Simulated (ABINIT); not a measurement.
# CaF2 (Fluorite): G0W0 in ABINIT against the bands in the self-energy

Aim: move the bands in the self-energy of a G0W0 run on CaF2 (Fluorite) over a wide range.

Method: LDA and many-body steps on it, plane waves, in ABINIT 10.8.3.

### Step 1. Starting point

The structure is cubic, space group Fm-3m (No. 225). The conventional cell has a = 5.462 Å, b = 5.462 Å, c = 5.462 Å, α = 90.00°, β = 90.00°, γ = 90.00°. Ca has 8 F at 2.37 Å nearest. F has 4 Ca at 2.37 Å nearest. Farther neighbours and most contacts between anions are not listed.

The cell and positions come from the Crystallography Open Database and are kept as given unless a step says otherwise.

### Step 2. Screening, 4×4×4 mesh, 78 bands, screening to 176.9 eV

This step: ABINIT 10.8.3; RPA screening on LDA, plane waves, norm-conserving pseudopotentials.

The RPA dielectric matrix is built and inverted for each q.

Contents of run.abi:

```
acell 3*1.0 Angstrom
rprim 
  0.000000000000 2.731000000000 2.731000000000
  2.731000000000 0.000000000000 2.731000000000
  2.731000000000 2.731000000000 -0.000000000000
ntypat 2
znucl 20 9
natom 3
typat 1 2 2
xred 
  0.000000000000 0.000000000000 0.000000000000
  0.250000000000 0.250000000000 0.250000000000
  0.750000000000 0.750000000000 0.750000000000
pp_dirpath "pseudos"
pseudos "Ca.upf, F.upf"
ecut 36
ngkpt 4 4 4
nshiftk 1
shiftk 0 0 0
kptopt 1
chksymbreak 0
istwfk *1
occopt 1
irdwfk 1
optdriver 3
nband 78
ecuteps 6.5
inclvkb 2
awtr 1
symchi 1
indata_prefix "in"
outdata_prefix "out"
tmpdata_prefix "tmp"
```

Launch:

```console
$ OMP_NUM_THREADS=1 mpirun -n 4 abinit run.abi > log
```

Log:

```text
.Version 10.8.3 of ABINIT. v10.8.2 released Aug 2026.

 Symmetries : space group Fm -3 m (#225); Bravais cF (face-center cubic)
[... echo of the input left out ...]
== DATASET  1 ==================================================================
-   mpi_nproc: 4, omp_nthreads: 1 (-1 if OMP is not activated)

--- !DatasetInfo
iteration_state: {dtset: 1, }
dimensions: {natom: 3, nkpt: 8, mband: 78, nsppol: 1, nspinor: 1, nspden: 1, mpw: 2874, }
cutoff_energies: {ecut:  36.0, pawecutdg:  -1.0, }
electrons: {nelect:   2.40000000E+01, charge:   0.00000000E+00, occopt:   1.00000000E+00, tsmear:   1.00000000E-02, }

 SCREENING: Calculation of the susceptibility and dielectric matrices

 Based on a program developped by R.W. Godby, V. Olevano, G. Onida, and L. Reining.
 Incorporated in ABINIT by V. Olevano, G.-M. Rignanese, and M. Torrent.
.Using double precision arithmetic ; gwpc =  8

[... cell and pseudopotentials left out ...]
--------------------------------------------------------------------------------

 ==== K-mesh for the wavefunctions ====
 Number of points in the irreducible wedge :     8
[... list of points left out ...]
 Together with 48 symmetry operations and time-reversal symmetry
 yields    64 points in the full Brillouin Zone.

 ==== Q-mesh for the screening function ====
 Number of points in the irreducible wedge :     8
[... list of points left out ...]
 Together with 48 symmetry operations and time-reversal symmetry
 yields    64 points in the full Brillouin Zone.

 setmesh: FFT mesh size selected  =    27x   27x   27
          total number of points  =        19683

 vcoul_init : cutoff-mode = AUXILIARY_FUNCTION
 q-points for optical limit:   1
     1)      0.000010    0.000020    0.000030

- screening: taking advantage of time-reversal symmetry
- Maximum band index for partially occupied states nbvw = 12
- Remaining bands to be divided among processors   nbcw = 66
- Number of bands treated by each node ~16

 Number of electrons calculated from density =   24.0000; Expected =   24.0000
 average of density, n =  0.087301
 r_s =    1.3984
 omega_plasma =   28.5013 [eV]

 calculating chi0 at frequencies [eV] :
  1    0.000000E+00    0.000000E+00
  2    0.000000E+00    2.850135E+01

--------------------------------------------------------------------------------
  q-point number  1        q = ( 0.000000, 0.000000, 0.000000) [r.l.u.]
--------------------------------------------------------------------------------
[... chi0 elements left out ...]
 For q-point:  0.000010 0.000020 0.000030
  dielectric constant =   2.2403
  dielectric constant without local fields =   2.4226

  Average fulfillment of the sum rule on Im[epsilon] for q-point    1 :     53.59  [%]
[... wings left out ...]
  q-point number  2        q = ( 0.250000, 0.000000, 0.000000) [r.l.u.]
--------------------------------------------------------------------------------
[... chi0 elements left out ...]
  Average fulfillment of the sum rule on Im[epsilon] for q-point    2 :     66.02  [%]

 [... 6 further q-points ...]
```

Wall time 20 s (4 MPI ranks of Arm Neoverse V1, shared host); peak memory 0.65 GiB; 79 s of CPU time.

This step gave:

* ε∞ with local fields, on this mesh, along the program's q direction: 2.240
* the same without local fields: 2.423
* plasma frequency: 28.50 eV
* plane waves in the screening matrix: 229

Local fields lower ε∞ by 8 %. On a Γ-centred mesh this coarse the value itself is usually too large, while a short band sum pulls it down.

### Step 3. 20 bands

This step: G0W0 on LDA, plane waves, norm-conserving pseudopotentials.

Edit run.abi of step 2 so:

```diff
@@ -24,8 +24,17 @@
 irdwfk 1
-optdriver 3
-nband 78
+optdriver 4
+nband 20
+gwcalctyp 0
+ecutsigx 36
+symsigma 1
+nkptgw 2
+kptgw 
+  0.5000000000 0.5000000000 0.0000000000
+  0.0000000000 0.0000000000 0.0000000000
+bdgw 
+  10 14
+  10 15
 ecuteps 6.5
-inclvkb 2
-awtr 1
-symchi 1
+irdscr 1
+ppmodel 1
 indata_prefix "in"
```

Log:

```text
.Version 10.8.3 of ABINIT. v10.8.2 released Aug 2026.

 Symmetries : space group Fm -3 m (#225); Bravais cF (face-center cubic)
[... echo of the input left out ...]
== DATASET  1 ==================================================================
-   mpi_nproc: 4, omp_nthreads: 1 (-1 if OMP is not activated)

--- !DatasetInfo
iteration_state: {dtset: 1, }
dimensions: {natom: 3, nkpt: 8, mband: 20, nsppol: 1, nspinor: 1, nspden: 1, mpw: 2874, }
cutoff_energies: {ecut:  36.0, pawecutdg:  -1.0, }
electrons: {nelect:   2.40000000E+01, charge:   0.00000000E+00, occopt:   1.00000000E+00, tsmear:   1.00000000E-02, }

 SIGMA: Calculation of the GW corrections

 Based on a program developped by R.W. Godby, V. Olevano, G. Onida, and L. Reining.
 Incorporated in ABINIT by V. Olevano, G.-M. Rignanese, and M. Torrent.
.Using double precision arithmetic ; gwpc =  8

[... cell and pseudopotentials left out ...]
--------------------------------------------------------------------------------

 ==== K-mesh for the wavefunctions ====
 Number of points in the irreducible wedge :     8
[... list of points left out ...]
 Together with 48 symmetry operations and time-reversal symmetry
 yields    64 points in the full Brillouin Zone.

 ==== Q-mesh for screening function ====
 Number of points in the irreducible wedge :     8
[... list of points left out ...]
 Together with 48 symmetry operations and time-reversal symmetry
 yields    64 points in the full Brillouin Zone.

 vcoul_init : cutoff-mode = AUXILIARY_FUNCTION
 q-points for optical limit:   1
     1)      0.000010    0.000020    0.000030
 setmesh: FFT mesh size selected  =    40x   40x   40
          total number of points  =        64000

 Number of electrons calculated from density =   24.0000; Expected =   24.0000
 average of density, n =  0.087301
 r_s =    1.3984
 omega_plasma =   28.5013 [eV]

 === KS Band Gaps ===
  >>>> For spin  1
   Minimum direct gap =   7.2058 [eV], located at k-point      :   0.0000  0.0000  0.0000
   Fundamental gap    =   6.9483 [eV], Top of valence bands at :   0.5000  0.5000  0.0000
                                       Bottom of conduction at :   0.0000  0.0000  0.0000
 SIGMA fundamental parameters:
 PLASMON POLE MODEL  1
 number of plane-waves for SigmaX                 2741
 number of plane-waves for SigmaC and W            229
 number of plane-waves for wavefunctions          2741
 number of bands                                    20
 number of independent spin polarizations            1
 number of spinorial components                      1
 number of k-points in IBZ                           8
 number of q-points in IBZ                           8
 number of symmetry operations                      48
 number of k-points in BZ                           64
 number of q-points in BZ                           64
 number of frequencies for dSigma/dE                 9
 frequency step for dSigma/dE [eV]                0.25
 number of omega for Sigma on real axis              0
 max omega for Sigma on real axis  [eV]           0.00
 zcut for avoiding poles [eV]                     0.10

 EPSILON^-1 parameters (SCR file):
 dimension of the eps^-1 matrix on file            229
 dimension of the eps^-1 matrix used               229
 number of plane-waves for wavefunctions          2741
 number of bands                                    78
 number of q-points in IBZ                           8
 number of frequencies                               2
 number of real frequencies                          1
 number of imag frequencies                          1

 matrix elements of self-energy operator (all in [eV])

 Perturbative Calculation

--- !SelfEnergy_ee
iteration_state: {dtset: 1, }
kpoint     : [   0.500,    0.500,    0.000, ]
spin       : 1
KS_gap     :    7.900
QP_gap     :   12.710
Delta_QP_KS:    4.810
data: !SigmaeeData |
     Band     E0 <VxcDFT>   SigX SigC(E0)      Z dSigC/dE  Sig(E)    E-E0       E
       10   0.379 -22.250 -29.925   6.124   0.820  -0.220 -23.521  -1.272  -0.893
       11   0.379 -22.250 -29.925   6.124   0.820  -0.220 -23.521  -1.272  -0.893
       12   0.748 -22.832 -30.578   6.237   0.820  -0.220 -24.069  -1.237  -0.489
       13   8.648 -13.450  -7.309  -2.115   0.888  -0.127  -9.877   3.573  12.221
       14  10.204 -15.967  -8.353  -2.465   0.885  -0.130 -11.408   4.559  14.763

--- !SelfEnergy_ee
iteration_state: {dtset: 1, }
kpoint     : [   0.000,    0.000,    0.000, ]
spin       : 1
KS_gap     :    7.206
QP_gap     :   10.917
Delta_QP_KS:    3.711
data: !SigmaeeData |
     Band     E0 <VxcDFT>   SigX SigC(E0)      Z dSigC/dE  Sig(E)    E-E0       E
       10   0.490 -22.410 -30.152   6.166   0.820  -0.219 -23.703  -1.293  -0.803
       11   0.490 -22.410 -30.152   6.166   0.820  -0.219 -23.703  -1.293  -0.803
       12   0.490 -22.410 -30.152   6.166   0.820  -0.219 -23.703  -1.293  -0.803
       13   7.696 -10.137  -5.238  -2.212   0.900  -0.111  -7.719   2.418  10.114
       14   9.815 -14.791  -7.132  -2.545   0.888  -0.126 -10.250   4.541  14.356
       15   9.815 -14.791  -7.132  -2.545   0.888  -0.126 -10.250   4.541  14.356

== END DATASET(S) ==============================================================
================================================================================

 -outvars: echo values of variables after computation  --------
           etotal      0.0000000000E+00
            nband          20
             nkpt           8
          spgroup         225
 [... the other variables as echoed above ...]

 Calculation completed.
```

Wall time 4.2 s (4 MPI ranks); peak memory 0.63 GiB; 16 s of CPU time.

Numbers from this step:

```yaml
g0w0_gap_on_the_points_computed: 10.60 eV
starting_gap_on_the_mesh: 6.948 eV
k_of_the_valence_top: 0.5, 0.5, 0
k_of_the_conduction_bottom: 0, 0, 0
z_at_the_valence_top: 0.82
z_at_the_conduction_bottom: 0.9
least_direct_g0w0_gap_on_the_computed_points: 10.92 eV
```

### Step 4. 28 bands

The self-energy is evaluated for the states that the input lists, and the levels follow from it, in one-shot runs by the linearised quasiparticle equation.

Edit run.abi of step 3 so:

```diff
@@ -25,3 +25,3 @@
 optdriver 4
-nband 20
+nband 28
 gwcalctyp 0
```

Log:

```text
.Version 10.8.3 of ABINIT. v10.8.2 released Aug 2026.

 Symmetries : space group Fm -3 m (#225); Bravais cF (face-center cubic)
[... echo of the input left out ...]
== DATASET  1 ==================================================================
-   mpi_nproc: 4, omp_nthreads: 1 (-1 if OMP is not activated)

--- !DatasetInfo
iteration_state: {dtset: 1, }
dimensions: {natom: 3, nkpt: 8, mband: 28, nsppol: 1, nspinor: 1, nspden: 1, mpw: 2874, }
cutoff_energies: {ecut:  36.0, pawecutdg:  -1.0, }
electrons: {nelect:   2.40000000E+01, charge:   0.00000000E+00, occopt:   1.00000000E+00, tsmear:   1.00000000E-02, }

 SIGMA: Calculation of the GW corrections

 Based on a program developped by R.W. Godby, V. Olevano, G. Onida, and L. Reining.
 Incorporated in ABINIT by V. Olevano, G.-M. Rignanese, and M. Torrent.
.Using double precision arithmetic ; gwpc =  8

[... cell and pseudopotentials left out ...]
--------------------------------------------------------------------------------

 ==== K-mesh for the wavefunctions ====
 Number of points in the irreducible wedge :     8
[... list of points left out ...]
 Together with 48 symmetry operations and time-reversal symmetry
 yields    64 points in the full Brillouin Zone.

 ==== Q-mesh for screening function ====
 Number of points in the irreducible wedge :     8
[... list of points left out ...]
 Together with 48 symmetry operations and time-reversal symmetry
 yields    64 points in the full Brillouin Zone.

 vcoul_init : cutoff-mode = AUXILIARY_FUNCTION
 q-points for optical limit:   1
     1)      0.000010    0.000020    0.000030
 setmesh: FFT mesh size selected  =    40x   40x   40
          total number of points  =        64000

 Number of electrons calculated from density =   24.0000; Expected =   24.0000
[...]
number of omega for Sigma on real axis              0
 max omega for Sigma on real axis  [eV]           0.00
 zcut for avoiding poles [eV]                     0.10

 EPSILON^-1 parameters (SCR file):
 dimension of the eps^-1 matrix on file            229
 dimension of the eps^-1 matrix used               229
 number of plane-waves for wavefunctions          2741
 number of bands                                    78
 number of q-points in IBZ                           8
 number of frequencies                               2
 number of real frequencies                          1
 number of imag frequencies                          1

 matrix elements of self-energy operator (all in [eV])

 Perturbative Calculation

--- !SelfEnergy_ee
iteration_state: {dtset: 1, }
kpoint     : [   0.500,    0.500,    0.000, ]
spin       : 1
KS_gap     :    7.900
QP_gap     :   12.592
Delta_QP_KS:    4.692
data: !SigmaeeData |
     Band     E0 <VxcDFT>   SigX SigC(E0)      Z dSigC/dE  Sig(E)    E-E0       E
       10   0.379 -22.250 -29.925   5.819   0.817  -0.225 -23.765  -1.516  -1.137
       11   0.379 -22.250 -29.925   5.819   0.817  -0.225 -23.765  -1.516  -1.137
       12   0.748 -22.832 -30.578   5.924   0.816  -0.225 -24.319  -1.487  -0.739
[...]
--- !SelfEnergy_ee
iteration_state: {dtset: 1, }
kpoint     : [   0.000,    0.000,    0.000, ]
spin       : 1
KS_gap     :    7.206
QP_gap     :   10.723
Delta_QP_KS:    3.517
data: !SigmaeeData |
     Band     E0 <VxcDFT>   SigX SigC(E0)      Z dSigC/dE  Sig(E)    E-E0       E
[...]
14   9.815 -14.791  -7.132  -2.970   0.881  -0.135 -10.660   4.131  13.945
       15   9.815 -14.791  -7.132  -2.970   0.881  -0.135 -10.660   4.131  13.945

== END DATASET(S) ==============================================================
================================================================================

 -outvars: echo values of variables after computation  --------
           etotal      0.0000000000E+00
            nband          28
             nkpt           8
          spgroup         225
 [... the other variables as echoed above ...]

 Calculation completed.
```

It took 4.8 s on 4 MPI ranks; peak memory 0.63 GiB; 19 s of CPU time.

Numbers from this step:

```yaml
g0w0_gap_on_the_points_computed: 10.40 eV
starting_gap_on_the_mesh: 6.948 eV
k_of_the_valence_top: 0.5, 0.5, 0
k_of_the_conduction_bottom: 0, 0, 0
z_at_the_valence_top: 0.816
z_at_the_conduction_bottom: 0.892
least_direct_g0w0_gap_on_the_computed_points: 10.72 eV
```

The gap on the mesh goes from 6.95 eV to 10.40 eV, a correction of +3.45 eV.

### Step 5. 50 bands

Edit run.abi of step 4 so:

```diff
@@ -25,3 +25,3 @@
 optdriver 4
-nband 28
+nband 50
 gwcalctyp 0
```

Log:

```text
.Version 10.8.3 of ABINIT. v10.8.2 released Aug 2026.

 Symmetries : space group Fm -3 m (#225); Bravais cF (face-center cubic)
[... echo of the input left out ...]
== DATASET  1 ==================================================================
-   mpi_nproc: 4, omp_nthreads: 1 (-1 if OMP is not activated)

--- !DatasetInfo
iteration_state: {dtset: 1, }
dimensions: {natom: 3, nkpt: 8, mband: 50, nsppol: 1, nspinor: 1, nspden: 1, mpw: 2874, }
cutoff_energies: {ecut:  36.0, pawecutdg:  -1.0, }
[...]
Band     E0 <VxcDFT>   SigX SigC(E0)      Z dSigC/dE  Sig(E)    E-E0       E
[...]
14   9.815 -14.791  -7.132  -3.466   0.875  -0.143 -11.121   3.670  13.485
       15   9.815 -14.791  -7.132  -3.466   0.875  -0.143 -11.121   3.670  13.485

== END DATASET(S) ==============================================================
================================================================================

 -outvars: echo values of variables after computation  --------
           etotal      0.0000000000E+00
            nband          50
             nkpt           8
          spgroup         225
 [... the other variables as echoed above ...]

 Calculation completed.
```

The job ended after 6.6 s (4 MPI ranks; peak memory 0.64 GiB).

Numbers from this step:

* G0W0 gap on the points computed: 10.48 eV
* starting gap on the mesh: 6.948 eV
* k of the valence top: 0.5, 0.5, 0
* k of the conduction bottom: 0, 0, 0
* least direct G0W0 gap on the computed points: 10.79 eV

Against the run before, the gap moves by +0.074 eV.

### Step 6. 78 bands

Edit run.abi of step 5 so:

```diff
@@ -25,3 +25,3 @@
 optdriver 4
-nband 50
+nband 78
 gwcalctyp 0
```

Log:

```text
.Version 10.8.3 of ABINIT. v10.8.2 released Aug 2026.

 Symmetries : space group Fm -3 m (#225); Bravais cF (face-center cubic)
[... echo of the input left out ...]
== DATASET  1 ==================================================================
-   mpi_nproc: 4, omp_nthreads: 1 (-1 if OMP is not activated)

--- !DatasetInfo
iteration_state: {dtset: 1, }
dimensions: {natom: 3, nkpt: 8, mband: 78, nsppol: 1, nspinor: 1, nspden: 1, mpw: 2874, }
cutoff_energies: {ecut:  36.0, pawecutdg:  -1.0, }
[...]
Band     E0 <VxcDFT>   SigX SigC(E0)      Z dSigC/dE  Sig(E)    E-E0       E
[...]
14   9.815 -14.791  -7.132  -3.724   0.873  -0.145 -11.356   3.436  13.250
       15   9.815 -14.791  -7.132  -3.724   0.873  -0.145 -11.356   3.436  13.250

== END DATASET(S) ==============================================================
================================================================================

 -outvars: echo values of variables after computation  --------
           etotal      0.0000000000E+00
            nband          78
             nkpt           8
          spgroup         225
 [... the other variables as echoed above ...]

 Calculation completed.
```

Elapsed: 8.6 s, on 4 MPI ranks; peak memory 0.65 GiB.

Numbers from this step:

* G0W0 gap on the points computed: 10.57 eV
* starting gap on the mesh: 6.948 eV
* k of the valence top: 0.5, 0.5, 0
* k of the conduction bottom: 0, 0, 0
* least direct G0W0 gap on the computed points: 10.88 eV

Against the run before, the gap moves by +0.093 eV.

### Step 7. Side by side

Times are wall times on 4 MPI ranks of Arm Neoverse V1, shared host, good to a factor of about two. A run's time includes the screening step that it read.

```
     run   mesh  bands  screening cutoff (eV)  DFT gap (eV)  gap on the mesh (eV)  direct (eV)  ε∞ used  time
20 bands  4×4×4     20                  176.9         6.948                10.603       10.917     2.24  24 s
28 bands  4×4×4     28                  176.9         6.948                10.402       10.722     2.24  25 s
50 bands  4×4×4     50                  176.9         6.948                10.476       10.789     2.24  27 s
78 bands  4×4×4     78                  176.9         6.948                10.569       10.877     2.24  29 s
```

### Step 8. What came out

```yaml
20_bands: 10.603 eV
28_bands: 10.402 eV
50_bands: 10.476 eV
78_bands: 10.569 eV
known_limits: not at the basis limit; coarse k mesh
```

In words: The setting moved: bands in the self-energy. From 20 bands to 78 bands the gap moves by −0.03 eV, not steadily: it passes through 10.40 eV. The last step still moves it by +0.093 eV. Bands and screening cutoff are coupled, so a series along one setting does not show full convergence. Bands and cutoff are finite, so the gap is not at the basis limit. The miss can reach some tenths of an eV and take either sign; the mesh is an error of its own. In the G0W0 runs levels were corrected at 2 k points alone, so a gap called «on the mesh» is the least over those, and an edge elsewhere would be missed. The 4×4×4 mesh is coarse for this cell, which bears on the long-range parts of exchange and screening.

[Paths, hosts, dates, memory and timing lines, banners, echoed tables and standing remarks are left out of the program output.]

[Logs are printed without paths, hosts, clocks, repeated set-up lines and the standing remarks that a program may print on its own settings, such as how far it seeks lower states.]

[Runs of the session that timed out or met a known fault of the program may be left out.]

[Hosts, paths, dates, database ids (printed as entryN), source tags and the programs' standing remarks are cut or masked in the printed files.]

[G0W0 gaps are taken among the corrected bands and points alone; a level outside them can change the order at an edge.]

[Where the unnamed code stands beside ABINIT at settings called matched, ABINIT's density can come from a denser mesh and the files from another edition; pairs whose starting gaps differed by over 0.03 eV were left out, so agreement reads better than it is.]
